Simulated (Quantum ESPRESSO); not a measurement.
# ErS: parallel and opposed starts

Does ErS prefer parallel or opposed moments, or none?

Method: PBE with U = 6 eV on Er f (atomic projectors); plane waves with SSSP 1.3 efficiency PBE potentials, no spin-orbit coupling, in Quantum ESPRESSO 7.5.

### Step 1. The structure

The structure is cubic, space group Fm-3m (No. 225). The conventional cell has a = 5.442 Å, b = 5.442 Å, c = 5.442 Å, α = 90.00°, β = 90.00°, γ = 90.00°. Er has 6 S at 2.72 Å nearest. S has 6 Er at 2.72 Å nearest. Farther neighbours and most contacts between anions are not listed.

The cell comes from the Crystallography Open Database.

### Step 2. Run 1, typed as ferro +

The signs are those of the starting moments on the seeded atoms, the atoms that are given a moment.

pw.in

```
&CONTROL
  calculation = 'scf'
  prefix = 'pwscf'
  outdir = './tmp'
  pseudo_dir = './pseudo'
  disk_io = 'nowf'
/
&SYSTEM
  ibrav = 0
  nat = 2
  ntyp = 2
  ecutwfc = 50
  ecutrho = 400
  nbnd = 22
  occupations = 'smearing'
  smearing = 'fd'
  degauss = 0.00734986
  nspin = 2
  starting_magnetization(1) = 0.1364
  starting_magnetization(2) = 0
/
&ELECTRONS
  conv_thr = 4d-09
  electron_maxstep = 150
  mixing_beta = 0.3
/
ATOMIC_SPECIES
Er    167.2590 Er.paw.z_22.atompaw.wentzcovitch.v1.2.upf
S      32.0600 s_pbe_v1.4.uspp.F.UPF
CELL_PARAMETERS bohr
   0.0000000000    5.1419447851    5.1419447851
   5.1419447851    0.0000000000    5.1419447851
   5.1419447851    5.1419447851    0.0000000000
ATOMIC_POSITIONS crystal
Er      0.0000000000    0.0000000000    0.0000000000
S       0.5000000000    0.5000000000    0.5000000000
K_POINTS automatic
8 8 8 0 0 0
HUBBARD {atomic}
U Er-4f 6.0000
```

Command:

```console
$ OMP_NUM_THREADS=1 mpirun -n 2 pw.x -nk 2 -in pw.in > pw.out
```

What it wrote:

```text
Program PWSCF v.7.5 starts

     file Er.paw.z_22.atompaw.wentzcovitch.v1.2.upf: wavefunction(s)  6S 0P 5D 0D 4F 0F renormalized
     Message from routine setup:
     using ibrav=0 with symmetry is DISCOURAGED, use correct ibrav instead

     K-points division:     npool     =       2
     Subspace diagonalization in iterative solution of the eigenvalue problem:

     G-vector sticks info
     --------------------
     sticks:   dense  smooth     PW     G-vecs:    dense   smooth      PW
     Sum        1459     733    223                36661    12939    2229

     Using Slab Decomposition

     bravais-lattice index     =            0
     lattice parameter (alat)  =       7.2718  a.u.
     unit-cell volume          =     271.9019 (a.u.)^3
     number of atoms/cell      =            2
     number of atomic types    =            2
     number of electrons       =        28.00
     number of Kohn-Sham states=           22
     kinetic-energy cutoff     =      50.0000  Ry
     charge density cutoff     =     400.0000  Ry
     scf convergence threshold =      4.0E-09
     mixing beta               =       0.3000
     number of iterations used =            8  plain     mixing
     Exchange-correlation=  SLA  PW   PBX  PBC
                           (   1   4   3   4   0   0   0)
     Hubbard projectors: atomic
     Hubbard parameters of DFT+U (Dudarev formulation) in eV:
     U(Er-4f) =  6.0000

     Internal variables: lda_plus_u =T, lda_plus_u_kind = 0

     Internal variables: orbital_resolved =F, hub_pot_fix =F, apply_U = F

     celldm(1)=   7.271808  celldm(2)=   0.000000  celldm(3)=   0.000000
     celldm(4)=   0.000000  celldm(5)=   0.000000  celldm(6)=   0.000000

     crystal axes: (cart. coord. in units of alat)
               a(1) = (   0.000000   0.707107   0.707107 )
               a(2) = (   0.707107   0.000000   0.707107 )
               a(3) = (   0.707107   0.707107   0.000000 )

     reciprocal axes: (cart. coord. in units 2 pi/alat)
               b(1) = ( -0.707107  0.707107  0.707107 )
               b(2) = (  0.707107 -0.707107  0.707107 )
               b(3) = (  0.707107  0.707107 -0.707107 )

     PseudoPot. # 1 for Er read from file:
     Er.paw.z_22.atompaw.wentzcovitch.v1.2.upf
     Pseudo is Projector augmented-wave + core cor, Zval = 22.0
     Generated using ATOMPAW code
     Shape of augmentation charge: BESSEL
     Using radial grid of 1114 points,  8 beta functions with:
                l(1) =   0
                l(2) =   0
                l(3) =   1
                l(4) =   1
                l(5) =   2
                l(6) =   2
                l(7) =   3
                l(8) =   3
     Q(r) pseudized with 0 coefficients

     PseudoPot. # 2 for S  read from file:
     s_pbe_v1.4.uspp.F.UPF
     Pseudo is Ultrasoft + core correction, Zval =  6.0
     Generated by new atomic code, or converted to UPF format
     Using radial grid of  907 points,  6 beta functions with:
                l(1) =   0
                l(2) =   0
                l(3) =   1
                l(4) =   1
                l(5) =   2
                l(6) =   2
     Q(r) pseudized with  8 coefficients,  rinner =    1.300   1.300   1.300
                                                       1.300   1.300

     atomic species   valence    mass     pseudopotential
     Er               22.00   167.25900     Er( 1.00)
     S                 6.00    32.06000     S ( 1.00)

     Starting magnetic structure
     atomic species   magnetization
     Er              0.136
     S               0.000

     48 Sym. Ops., with inversion, found

   Cartesian axes

     site n.     atom                  positions (alat units)
         1        Er     tau(   1) = (   0.0000000   0.0000000   0.0000000  )
         2        S      tau(   2) = (   0.7071068   0.7071068   0.7071068  )

     number of k points=    29  Fermi-Dirac smearing, width (Ry)=  0.0073
                       cart. coord. in units 2pi/alat
        k(    1) = (   0.0000000   0.0000000   0.0000000), wk =   0.0019531
        k(    2) = (   0.0883883   0.0883883  -0.0883883), wk =   0.0156250
        k(    3) = (   0.1767767   0.1767767  -0.1767767), wk =   0.0156250
        k(    4) = (   0.2651650   0.2651650  -0.2651650), wk =   0.0156250
        k(    5) = (  -0.3535534  -0.3535534   0.3535534), wk =   0.0078125
        [... 24 further k-points ...]

     Dense  grid:    36661 G-vectors     FFT dimensions: (  48,  48,  48)

     Smooth grid:    12939 G-vectors     FFT dimensions: (  36,  36,  36)

     Generating pointlists ...
     new r_m :   0.2917 (alat units)  2.1211 (a.u.) for type    1
     new r_m :   0.2917 (alat units)  2.1211 (a.u.) for type    2

     Initial potential from superposition of free atoms

     starting charge      27.9958, renormalised to      28.0000

     STARTING HUBBARD OCCUPATIONS:

     =================== HUBBARD OCCUPATIONS ===================
     ------------------------ ATOM    1 ------------------------
     Tr[ns(  1)] (up, down, total) =   7.00000  4.00000 11.00000
     Atomic magnetic moment for atom   1 =   3.00000
     [... lines left out ...]
     Number of occupied Hubbard levels =   11.0000

     Atomic wfc used for Hubbard projectors are NOT orthogonalized

     Starting wfcs are   36 randomized atomic wfcs
     Checking if some PAW data can be deallocated...

     Self-consistent Calculation

     iteration #  1     ecut=    50.00 Ry     beta= 0.30
     Davidson diagonalization with overlap
     ethr =  1.00E-02,  avg # of iterations =  7.0

     =================== HUBBARD OCCUPATIONS ===================
     ------------------------ ATOM    1 ------------------------
     Tr[ns(  1)] (up, down, total) =   7.01093  5.21614 12.22706
     Atomic magnetic moment for atom   1 =   1.79479
     [... lines left out ...]
     Number of occupied Hubbard levels =   12.2271

     total energy              =    -909.71431652 Ry
     estimated scf accuracy    <       0.49135366 Ry

     total magnetization       =     1.99 Bohr mag/cell
     absolute magnetization    =     1.99 Bohr mag/cell

     iteration #  2     ecut=    50.00 Ry     beta= 0.30
     Davidson diagonalization with overlap
     ethr =  1.75E-03,  avg # of iterations =  2.5

     total energy              =    -909.70426725 Ry
     estimated scf accuracy    <       1.37365054 Ry

     total magnetization       =     3.44 Bohr mag/cell
     absolute magnetization    =     3.53 Bohr mag/cell

     iteration #  3     ecut=    50.00 Ry     beta= 0.30
     Davidson diagonalization with overlap
     ethr =  1.75E-03,  avg # of iterations =  2.1

     total energy              =    -909.95682765 Ry
     estimated scf accuracy    <       0.10860069 Ry

     total magnetization       =     2.02 Bohr mag/cell
     absolute magnetization    =     2.06 Bohr mag/cell

     [... further iterations left out ...]

     iteration # 21     ecut=    50.00 Ry     beta= 0.30
     Davidson diagonalization with overlap
     ethr =  2.31E-09,  avg # of iterations =  4.1

     total energy              =    -909.95474462 Ry
     estimated scf accuracy    <       0.00000013 Ry

     total magnetization       =     2.18 Bohr mag/cell
     absolute magnetization    =     2.42 Bohr mag/cell

     iteration # 22     ecut=    50.00 Ry     beta= 0.30
     Davidson diagonalization with overlap
     ethr =  4.54E-10,  avg # of iterations =  3.0

     total energy              =    -909.95474465 Ry
     estimated scf accuracy    <          7.7E-09 Ry

     total magnetization       =     2.18 Bohr mag/cell
     absolute magnetization    =     2.42 Bohr mag/cell

     iteration # 23     ecut=    50.00 Ry     beta= 0.30
     Davidson diagonalization with overlap
     ethr =  2.75E-11,  avg # of iterations =  4.6

     total energy              =    -909.95474465 Ry
     estimated scf accuracy    <          6.3E-09 Ry

     total magnetization       =     2.18 Bohr mag/cell
     absolute magnetization    =     2.42 Bohr mag/cell

     iteration # 24     ecut=    50.00 Ry     beta= 0.30
     Davidson diagonalization with overlap
     ethr =  2.24E-11,  avg # of iterations =  1.2

     Magnetic moment per site  (integrated on atomic sphere of radius R)
     atom   1 (R=0.292)  charge= 19.4984  magn=  2.2881
     atom   2 (R=0.292)  charge=  5.0823  magn=  0.0023

     End of self-consistent calculation

     =================== HUBBARD OCCUPATIONS ===================
     ------------------------ ATOM    1 ------------------------
     Tr[ns(  1)] (up, down, total) =   6.98942  4.71043 11.69985
     Atomic magnetic moment for atom   1 =   2.27898
     [... lines left out ...]
     Number of occupied Hubbard levels =   11.6999

     [... lines left out ...]
     the Fermi energy is    14.2453 ev

!    total energy              =    -909.95474465 Ry
     estimated scf accuracy    <          1.5E-09 Ry
     smearing contrib. (-TS)   =      -0.02676604 Ry
     internal energy E=F+TS    =    -909.92797861 Ry

     The total energy is F=E-TS. E is the sum of the following terms:
     one-electron contribution =    -252.36082227 Ry
     hartree contribution      =     131.45263084 Ry
     xc contribution           =     -41.86984264 Ry
     ewald contribution        =    -259.80615038 Ry
     Hubbard energy            =       0.34204047 Ry
     one-center paw contrib.   =    -487.68583464 Ry

     total magnetization       =     2.18 Bohr mag/cell
     absolute magnetization    =     2.42 Bohr mag/cell

     convergence has been achieved in  24 iterations

=------------------------------------------------------------------------------=
   JOB DONE.
=------------------------------------------------------------------------------=
```

Wall time 74 s (2 MPI ranks of Arm Neoverse V2, shared host); peak memory 0.52 GiB; 2.5 min of CPU time.

Spin moment in the atom's sphere by atom:

```tsv
atom	spin moment in the atom's sphere (μB)
Er1	2.29
S2	0.00
```

Read from the output:

| Quantity | Value |
| --- | --- |
| smearing term TS | 0.3642 eV |
| magnetization | 2.18 μB |
| absolute magnetization | 2.422 μB |
| final state | ferromagnetic |

Spin density in the ac plane of the conventional cell at fractional y = 0.000, with atoms of Er and S within 0.2 Å of it.

Ten even steps from '0' (0.0 e/Å³) to '9' (3.4 e/Å³), each cell a mean:
```
730000000000016
100000000000001
000000000000000
000000000000000
000000000000000
000000143000000
000000497200000
000000375100000
000000011000000
000000000000000
000000000000000
000000000000000
410000000000003
940000000000027
```
Columns run along a (5.4 Å), rows up along c (5.4 Å), edges of the conventional cell, whose origin can differ from the input's. Atoms in or near the plane, at fractional coordinates: Er at (0.00, 0.00), Er at (0.50, 0.50), S at (0.50, 0.00), S at (0.00, 0.50).

Valence density in the ac plane of the conventional cell at fractional y = 0.000, with atoms of Er and S within 0.2 Å of it. It is the smooth field of the valence electrons, not physical close to the nuclei.

Ten steps, logarithmic in the rise over the least value, from '0' (0 e/Å³) to '9' (20 e/Å³), each cell a mean:
```
984113333321369
752012333210146
210001122100012
110000111000001
321001344200122
332113787521233
333125899731233
333115899621233
332102576410133
211000222100012
110000111000001
431001232210024
863112333321257
985113333321379
```
Columns run along a (5.4 Å), rows up along c (5.4 Å), edges of the conventional cell, whose origin can differ from the input's. Atoms in or near the plane, at fractional coordinates: Er at (0.00, 0.00), Er at (0.50, 0.50), S at (0.50, 0.00), S at (0.00, 0.50).

(Continued in part 2 of 3.)

[Logs and program files are shortened in this print: banners, set-up blocks, solver, clock and traceback lines can be left out without a mark of their own.]

[Logs are printed without paths, hosts, clocks, repeated set-up lines and the standing remarks that a program may print on its own settings, such as how far it seeks lower states.]

[Hosts, paths, dates, database ids (printed as entryN), source tags and the programs' standing remarks are cut or masked in the printed files.]

[Where a cell is said to come from a database of computed structures, the database is the Materials Project.]
